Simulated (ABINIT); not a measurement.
## WN2 (P-6m2): a self-consistent loop beyond G0W0, cycle by cycle

How far does self-consistency move the gap of WN2 (P-6m2)?

Method: LDA and many-body steps on it, plane waves, in ABINIT 10.8.3.

Report form: the programs' logs are mostly left out.

## (1) The structure

The structure is hexagonal, space group P-6m2 (No. 187). The conventional cell has a = 2.916 Å, b = 2.916 Å, c = 3.901 Å, α = 90.00°, β = 90.00°, γ = 120.00°. W has 6 N at 2.09 Å nearest. Nearest to N lie 1 N at 1.42 Å and 3 W at 2.09 Å. Farther neighbours and most contacts between anions are not listed.

Structure file:

```cif
data_structure
_symmetry_space_group_name_H-M 'P-6m2'
_symmetry_Int_Tables_number 187
_cell_length_a 2.9164
_cell_length_b 2.9164
_cell_length_c 3.9011
_cell_angle_alpha 90.000
_cell_angle_beta 90.000
_cell_angle_gamma 120.000
_cell_volume 28.74
loop_
_atom_site_label
_atom_site_type_symbol
_atom_site_symmetry_multiplicity
_atom_site_Wyckoff_symbol
_atom_site_fract_x
_atom_site_fract_y
_atom_site_fract_z
_atom_site_occupancy
W1 W 1 f 0.66667 0.33333 0.50000 1
N1 N 2 g 0.00000 0.00000 0.81825 1
```

The cell and positions are those that the Materials Project relaxed with its own functionals (PBE, PBE+U or r2SCAN), kept fixed. Spin-orbit coupling is left out unless a step names it.

## (2) Empty states on the mesh, 3×3×4 mesh, 27 bands

This step: ABINIT 10.8.3; DFT, LDA, plane waves, norm-conserving pseudopotentials.

The sums over transitions need many empty states on a uniform mesh; this step solves for them.

Contents of run.abi:

```
acell 3*1.0 Angstrom
rprim 
  2.916411721865 -0.000000000017 0.000000000000
  -1.458205860918 2.525686639039 0.000000000000
  0.000000000000 0.000000000000 3.901108730000
ntypat 2
znucl 74 7
natom 3
typat 1 2 2
xred 
  0.666666666667 0.333333333333 0.500000000000
  0.000000000000 -0.000000000000 0.818249040000
  0.000000000000 -0.000000000000 0.181750960000
pp_dirpath "pseudos"
pseudos "W.upf, N.upf"
ecut 36
ngkpt 3 3 4
nshiftk 1
shiftk 0 0 0
kptopt 1
chksymbreak 0
iscf -2
irdden 1
istwfk *1
nband 27
nbdbuf 4
tolwfr 1e-09
nstep 60
prtvol 0
indata_prefix "in"
outdata_prefix "out"
tmpdata_prefix "tmp"
```

Run with:

```bash
$ OMP_NUM_THREADS=1 mpirun -n 4 abinit run.abi > log
```

Wall time 4.7 s (4 MPI ranks of Arm Neoverse V1, shared host); peak memory 0.23 GiB.

Numbers from this step:

```
gap                                                           : 1.260 eV
k of the valence top                                          : 0.3333, 0.3333, 0.5
k of the conduction bottom                                    : 0.3333, 0.3333, 0
least direct gap                                              : 1.652 eV
k points computed                                             : 9
lowest point of the top converged band, above the valence top : 17.40 eV
```

On this mesh the gap is 1.260 eV.

The density comes from a self-consistent run that is not shown.

## (3) Screening, 3×3×4 mesh, 23 bands, screening to 87.1 eV

The RPA dielectric matrix is built and inverted for each q.

This step: RPA screening on LDA, plane waves, norm-conserving pseudopotentials.

run.abi: that of step 2 with these lines changed.

```diff
@@ -21,10 +21,11 @@
 chksymbreak 0
-iscf -2
-irdden 1
 istwfk *1
-nband 27
-nbdbuf 4
-tolwfr 1e-09
-nstep 60
-prtvol 0
+occopt 1
+irdwfk 1
+optdriver 3
+nband 23
+ecuteps 3.2
+inclvkb 2
+awtr 1
+symchi 1
 indata_prefix "in"
```

Elapsed: 3.3 s, on 4 MPI ranks; peak memory 0.36 GiB; 13 s of CPU time.

Numbers from this step:

```yaml
eps_infinity_with_local_fields_on_this_mesh_along_the_program_s_q_direction: 17.17
the_same_without_local_fields: 18.41
plasma_frequency: 33.94 eV
plane_waves_in_the_screening_matrix: 53
```

Local fields lower ε∞ by 7 %. On a Γ-centred mesh this coarse the value itself is usually too large, while a short band sum pulls it down.

## (4) G0W0

The self-energy is evaluated for the states that the input lists, and the levels follow from it, in one-shot runs by the linearised quasiparticle equation.

This step: G0W0 on LDA, plane waves, norm-conserving pseudopotentials.

run.abi: that of step 3 with these lines changed.

```diff
@@ -24,8 +24,19 @@
 irdwfk 1
-optdriver 3
+optdriver 4
 nband 23
+gwcalctyp 0
+ecutsigx 36
+symsigma 1
+nkptgw 3
+kptgw 
+  0.3333333333 0.3333333333 0.5000000000
+  0.3333333333 0.3333333333 0.0000000000
+  0.0000000000 0.0000000000 0.0000000000
+bdgw 
+  11 14
+  11 14
+  10 14
 ecuteps 3.2
-inclvkb 2
-awtr 1
-symchi 1
+irdscr 1
+ppmodel 1
 indata_prefix "in"
```

It took 2.7 s on 4 MPI ranks; peak memory 0.09 GiB; 11 s of CPU time.

Numbers from this step:

```
G0W0 gap on the points computed              : 1.802 eV
starting gap on the mesh                     : 1.260 eV
k of the valence top                         : 0.3333, 0.3333, 0.5
k of the conduction bottom                   : 0.3333, 0.3333, 0
Z at the valence top                         : 0.81
Z at the conduction bottom                   : 0.819
least direct G0W0 gap on the computed points : 2.044 eV
```

The gap on the mesh goes from 1.26 eV to 1.80 eV, a correction of +0.54 eV.

## (5) QSGW, cycle 1

This step: QSGW on LDA, plane waves, norm-conserving pseudopotentials.

run.abi: that of step 4 with these lines changed.

```diff
@@ -26,14 +26,26 @@
 nband 23
-gwcalctyp 0
+gwcalctyp 28
 ecutsigx 36
-symsigma 1
-nkptgw 3
+symsigma 0
+nkptgw 9
 kptgw 
+  0.0000000000 0.0000000000 0.0000000000
+  0.3333333333 0.0000000000 0.0000000000
+  0.3333333333 0.3333333333 0.0000000000
+  0.0000000000 0.0000000000 0.2500000000
+  0.3333333333 0.0000000000 0.2500000000
+  0.3333333333 0.3333333333 0.2500000000
+  0.0000000000 0.0000000000 0.5000000000
+  0.3333333333 0.0000000000 0.5000000000
   0.3333333333 0.3333333333 0.5000000000
-  0.3333333333 0.3333333333 0.0000000000
-  0.0000000000 0.0000000000 0.0000000000
 bdgw 
-  11 14
-  11 14
-  10 14
+  6 18
+  6 18
+  6 18
+  6 18
+  6 18
+  6 18
+  6 18
+  6 18
+  6 18
 ecuteps 3.2
@@ -41,2 +53,3 @@
 ppmodel 1
+rhoqpmix 0.3
 indata_prefix "in"
```

Elapsed: 12 s, on 4 MPI ranks; peak memory 0.54 GiB; 46 s of CPU time.

Numbers from this step:

| Quantity | Value |
| --- | --- |
| quasiparticle gap on the mesh | 1.900 eV |
| gap of the density functional on the mesh | 1.260 eV |
| k of the valence top | 0.3333, 0.3333, 0.5 |
| k of the conduction bottom | 0.3333, 0.3333, 0 |
| Z at the valence top | 1 |
| Z at the conduction bottom | 1 |
| least direct quasiparticle gap on the computed points | 2.129 eV |

Against G0W0 in ABINIT (3×3×4 mesh, 23 bands, screening to 87.1 eV, Godby-Needs plasmon pole), the gap moves by +0.098 eV.

## (6) Screening, 3×3×4 mesh, 23 bands, screening to 87.1 eV

This step: RPA screening on LDA, plane waves, norm-conserving pseudopotentials.

Contents of run.abi:

```
acell 3*1.0 Angstrom
rprim 
  2.916411721865 -0.000000000017 0.000000000000
  -1.458205860918 2.525686639039 0.000000000000
  0.000000000000 0.000000000000 3.901108730000
ntypat 2
znucl 74 7
natom 3
typat 1 2 2
xred 
  0.666666666667 0.333333333333 0.500000000000
  0.000000000000 -0.000000000000 0.818249040000
  0.000000000000 -0.000000000000 0.181750960000
pp_dirpath "pseudos"
pseudos "W.upf, N.upf"
ecut 36
ngkpt 3 3 4
nshiftk 1
shiftk 0 0 0
kptopt 1
chksymbreak 0
istwfk *1
occopt 1
irdwfk 1
optdriver 3
nband 23
ecuteps 3.2
inclvkb 2
awtr 1
symchi 1
gwcalctyp 28
mbpt_sciss 0.870 eV
nqptdm 1
qptdm 
  0 0 0
indata_prefix "in"
outdata_prefix "out"
tmpdata_prefix "tmp"
```

Run time: 2.7 s. Hardware: 4 MPI ranks; peak memory 0.1 GiB; 11 s of CPU time.

Numbers from this step:

```yaml
eps_infinity_with_local_fields_on_this_mesh_along_the_program_s_q_direction: 14.21
the_same_without_local_fields: 15.04
plasma_frequency: 33.94 eV
plane_waves_in_the_screening_matrix: 53
```

This screening uses the functional's bands under a rigid shift, the mean opening of the cycle before.

## (7) Screening, 3×3×4 mesh, 23 bands, screening to 87.1 eV

This step: RPA screening on LDA from quasiparticle energies and orbitals, plane waves, norm-conserving pseudopotentials.

run.abi: that of step 6 with these lines changed.

```diff
@@ -30,7 +30,14 @@
 symchi 1
+irdqps 1
 gwcalctyp 28
-mbpt_sciss 0.870 eV
-nqptdm 1
+nqptdm 8
 qptdm 
-  0 0 0
+  0.3333333333 0.0000000000 0.0000000000
+  0.3333333333 0.3333333333 0.0000000000
+  0.0000000000 0.0000000000 0.2500000000
+  0.3333333333 0.0000000000 0.2500000000
+  0.3333333333 0.3333333333 0.2500000000
+  0.0000000000 0.0000000000 0.5000000000
+  0.3333333333 0.0000000000 0.5000000000
+  0.3333333333 0.3333333333 0.5000000000
 indata_prefix "in"
```

Contents of mrgscr.stdin:

```
2
merged
q0_SCR
out_SCR
1
```

Run with:

```bash
$ OMP_NUM_THREADS=1 mpirun -n 4 abinit run.abi > log; mrgscr < mrgscr.stdin
```

It took 2.9 s on 4 MPI ranks; peak memory 0.09 GiB.

Numbers from this step:

```
plasma frequency                    : 33.94 eV
plane waves in the screening matrix : 53
```

This screening reads the quasiparticle levels of the cycle before.

## (8) QSGW, cycle 2

The corrected levels of the last cycle go back in.

This step: QSGW on LDA, plane waves, norm-conserving pseudopotentials.

run.abi: that of step 7 with these lines changed.

```diff
@@ -24,12 +24,10 @@
 irdwfk 1
-optdriver 3
+optdriver 4
 nband 23
-ecuteps 3.2
-inclvkb 2
-awtr 1
-symchi 1
-irdqps 1
 gwcalctyp 28
-nqptdm 8
-qptdm 
+ecutsigx 36
+symsigma 0
+nkptgw 9
+kptgw 
+  0.0000000000 0.0000000000 0.0000000000
   0.3333333333 0.0000000000 0.0000000000
@@ -42,2 +40,17 @@
   0.3333333333 0.3333333333 0.5000000000
+bdgw 
+  6 18
+  6 18
+  6 18
+  6 18
+  6 18
+  6 18
+  6 18
+  6 18
+  6 18
+ecuteps 3.2
+irdscr 1
+ppmodel 1
+irdqps 1
+rhoqpmix 0.3
 indata_prefix "in"
```

Run with:

```bash
$ OMP_NUM_THREADS=1 mpirun -n 4 abinit run.abi > log
```

It took 11 s on 4 MPI ranks; peak memory 0.54 GiB; 46 s of CPU time.

This step gave:

```yaml
quasiparticle_gap_on_the_mesh: 1.906 eV
gap_of_the_density_functional_on_the_mesh: 1.260 eV
k_of_the_valence_top: 0.3333, 0.3333, 0.5
k_of_the_conduction_bottom: 0.3333, 0.3333, 0
least_direct_quasiparticle_gap_on_the_computed_points: 2.221 eV
```

Against the cycle before, the gap moves by +0.006 eV.

## (9) Screening, 3×3×4 mesh, 23 bands, screening to 87.1 eV

This step: RPA screening on LDA, plane waves, norm-conserving pseudopotentials.

Contents of run.abi:

```
acell 3*1.0 Angstrom
rprim 
  2.916411721865 -0.000000000017 0.000000000000
  -1.458205860918 2.525686639039 0.000000000000
  0.000000000000 0.000000000000 3.901108730000
ntypat 2
znucl 74 7
natom 3
typat 1 2 2
xred 
  0.666666666667 0.333333333333 0.500000000000
  0.000000000000 -0.000000000000 0.818249040000
  0.000000000000 -0.000000000000 0.181750960000
pp_dirpath "pseudos"
pseudos "W.upf, N.upf"
ecut 36
ngkpt 3 3 4
nshiftk 1
shiftk 0 0 0
kptopt 1
chksymbreak 0
istwfk *1
occopt 1
irdwfk 1
optdriver 3
nband 23
ecuteps 3.2
inclvkb 2
awtr 1
symchi 1
gwcalctyp 28
mbpt_sciss 0.902 eV
nqptdm 1
qptdm 
  0 0 0
indata_prefix "in"
outdata_prefix "out"
tmpdata_prefix "tmp"
```

Run time: 2.7 s. Hardware: 4 MPI ranks; peak memory 0.1 GiB; 11 s of CPU time.

This step gave:

```yaml
eps_infinity_with_local_fields_on_this_mesh_along_the_program_s_q_direction: 14.13
the_same_without_local_fields: 14.94
plasma_frequency: 33.94 eV
plane_waves_in_the_screening_matrix: 53
```

This screening uses the functional's bands under a rigid shift, the mean opening of the cycle before.

## (10) Screening, 3×3×4 mesh, 23 bands, screening to 87.1 eV

This step: RPA screening on LDA from quasiparticle energies and orbitals, plane waves, norm-conserving pseudopotentials.

run.abi: that of step 9 with these lines changed.

```diff
@@ -30,7 +30,14 @@
 symchi 1
+irdqps 1
 gwcalctyp 28
-mbpt_sciss 0.902 eV
-nqptdm 1
+nqptdm 8
 qptdm 
-  0 0 0
+  0.3333333333 0.0000000000 0.0000000000
+  0.3333333333 0.3333333333 0.0000000000
+  0.0000000000 0.0000000000 0.2500000000
+  0.3333333333 0.0000000000 0.2500000000
+  0.3333333333 0.3333333333 0.2500000000
+  0.0000000000 0.0000000000 0.5000000000
+  0.3333333333 0.0000000000 0.5000000000
+  0.3333333333 0.3333333333 0.5000000000
 indata_prefix "in"
```

mrgscr.stdin is that of step 7.

Run with:

```bash
$ OMP_NUM_THREADS=1 mpirun -n 4 abinit run.abi > log; mrgscr < mrgscr.stdin
```

Run time: 3 s. Hardware: 4 MPI ranks; peak memory 0.08 GiB; 12 s of CPU time.

Numbers from this step:

```
plasma frequency                    : 33.94 eV
plane waves in the screening matrix : 53
```

This screening reads the quasiparticle levels of the cycle before.

## (11) QSGW, cycle 3

This step: QSGW on LDA, plane waves, norm-conserving pseudopotentials.

run.abi: that of step 10 with these lines changed.

```diff
@@ -24,12 +24,10 @@
 irdwfk 1
-optdriver 3
+optdriver 4
 nband 23
-ecuteps 3.2
-inclvkb 2
-awtr 1
-symchi 1
-irdqps 1
 gwcalctyp 28
-nqptdm 8
-qptdm 
+ecutsigx 36
+symsigma 0
+nkptgw 9
+kptgw 
+  0.0000000000 0.0000000000 0.0000000000
   0.3333333333 0.0000000000 0.0000000000
@@ -42,2 +40,17 @@
   0.3333333333 0.3333333333 0.5000000000
+bdgw 
+  6 18
+  6 18
+  6 18
+  6 18
+  6 18
+  6 18
+  6 18
+  6 18
+  6 18
+ecuteps 3.2
+irdscr 1
+ppmodel 1
+irdqps 1
+rhoqpmix 0.3
 indata_prefix "in"
```

Run with:

```bash
$ OMP_NUM_THREADS=1 mpirun -n 4 abinit run.abi > log
```

Wall time 11 s (4 MPI ranks); peak memory 0.54 GiB.

Numbers from this step:

| Quantity | Value |
| --- | --- |
| quasiparticle gap on the mesh | 1.852 eV |
| gap of the density functional on the mesh | 1.260 eV |
| k of the valence top | 0.3333, 0.3333, 0.5 |
| k of the conduction bottom | 0.3333, 0.3333, 0 |
| least direct quasiparticle gap on the computed points | 2.218 eV |

Against the cycle before, the gap moves by −0.054 eV.

## (12) Screening, 3×3×4 mesh, 23 bands, screening to 87.1 eV

This step: RPA screening on LDA, plane waves, norm-conserving pseudopotentials.

Contents of run.abi:

```
acell 3*1.0 Angstrom
rprim 
  2.916411721865 -0.000000000017 0.000000000000
  -1.458205860918 2.525686639039 0.000000000000
  0.000000000000 0.000000000000 3.901108730000
ntypat 2
znucl 74 7
natom 3
typat 1 2 2
xred 
  0.666666666667 0.333333333333 0.500000000000
  0.000000000000 -0.000000000000 0.818249040000
  0.000000000000 -0.000000000000 0.181750960000
pp_dirpath "pseudos"
pseudos "W.upf, N.upf"
ecut 36
ngkpt 3 3 4
nshiftk 1
shiftk 0 0 0
kptopt 1
chksymbreak 0
istwfk *1
occopt 1
irdwfk 1
optdriver 3
nband 23
ecuteps 3.2
inclvkb 2
awtr 1
symchi 1
gwcalctyp 28
mbpt_sciss 0.889 eV
nqptdm 1
qptdm 
  0 0 0
indata_prefix "in"
outdata_prefix "out"
tmpdata_prefix "tmp"
```

The job ended after 2.7 s (4 MPI ranks; peak memory 0.1 GiB; 11 s of CPU time).

Numbers from this step:

```
ε∞ with local fields, on this mesh, along the program's q direction : 14.16
the same without local fields                                       : 14.98
plasma frequency                                                    : 33.94 eV
plane waves in the screening matrix                                 : 53
```

This screening uses the functional's bands under a rigid shift, the mean opening of the cycle before.

## (13) Screening, 3×3×4 mesh, 23 bands, screening to 87.1 eV

This step: RPA screening on LDA from quasiparticle energies and orbitals, plane waves, norm-conserving pseudopotentials.

run.abi: that of step 12 with these lines changed.

```diff
@@ -30,7 +30,14 @@
 symchi 1
+irdqps 1
 gwcalctyp 28
-mbpt_sciss 0.889 eV
-nqptdm 1
+nqptdm 8
 qptdm 
-  0 0 0
+  0.3333333333 0.0000000000 0.0000000000
+  0.3333333333 0.3333333333 0.0000000000
+  0.0000000000 0.0000000000 0.2500000000
+  0.3333333333 0.0000000000 0.2500000000
+  0.3333333333 0.3333333333 0.2500000000
+  0.0000000000 0.0000000000 0.5000000000
+  0.3333333333 0.0000000000 0.5000000000
+  0.3333333333 0.3333333333 0.5000000000
 indata_prefix "in"
```

mrgscr.stdin is that of step 10.

Run with:

```bash
$ OMP_NUM_THREADS=1 mpirun -n 4 abinit run.abi > log; mrgscr < mrgscr.stdin
```

Run time: 3 s. Hardware: 4 MPI ranks; peak memory 0.09 GiB.

Numbers from this step:

```
plasma frequency                    : 33.94 eV
plane waves in the screening matrix : 53
```

This screening reads the quasiparticle levels of the cycle before.

(Continued in part 2 of 2.)

[Paths, hosts, dates, memory and timing lines, banners, echoed tables and standing remarks are left out of the program output.]

[Logs are printed without paths, hosts, clocks, repeated set-up lines and the standing remarks that a program may print on its own settings, such as how far it seeks lower states.]

[Runs of the session that timed out or met a known fault of the program may be left out.]

[Hosts, paths, dates, database ids (printed as entryN), source tags and the programs' standing remarks are cut or masked in the printed files.]

[G0W0 gaps are taken among the corrected bands and points alone; a level outside them can change the order at an edge.]

[Where the unnamed code stands beside ABINIT at settings called matched, ABINIT's density can come from a denser mesh and the files from another edition; pairs whose starting gaps differed by over 0.03 eV were left out, so agreement reads better than it is.]
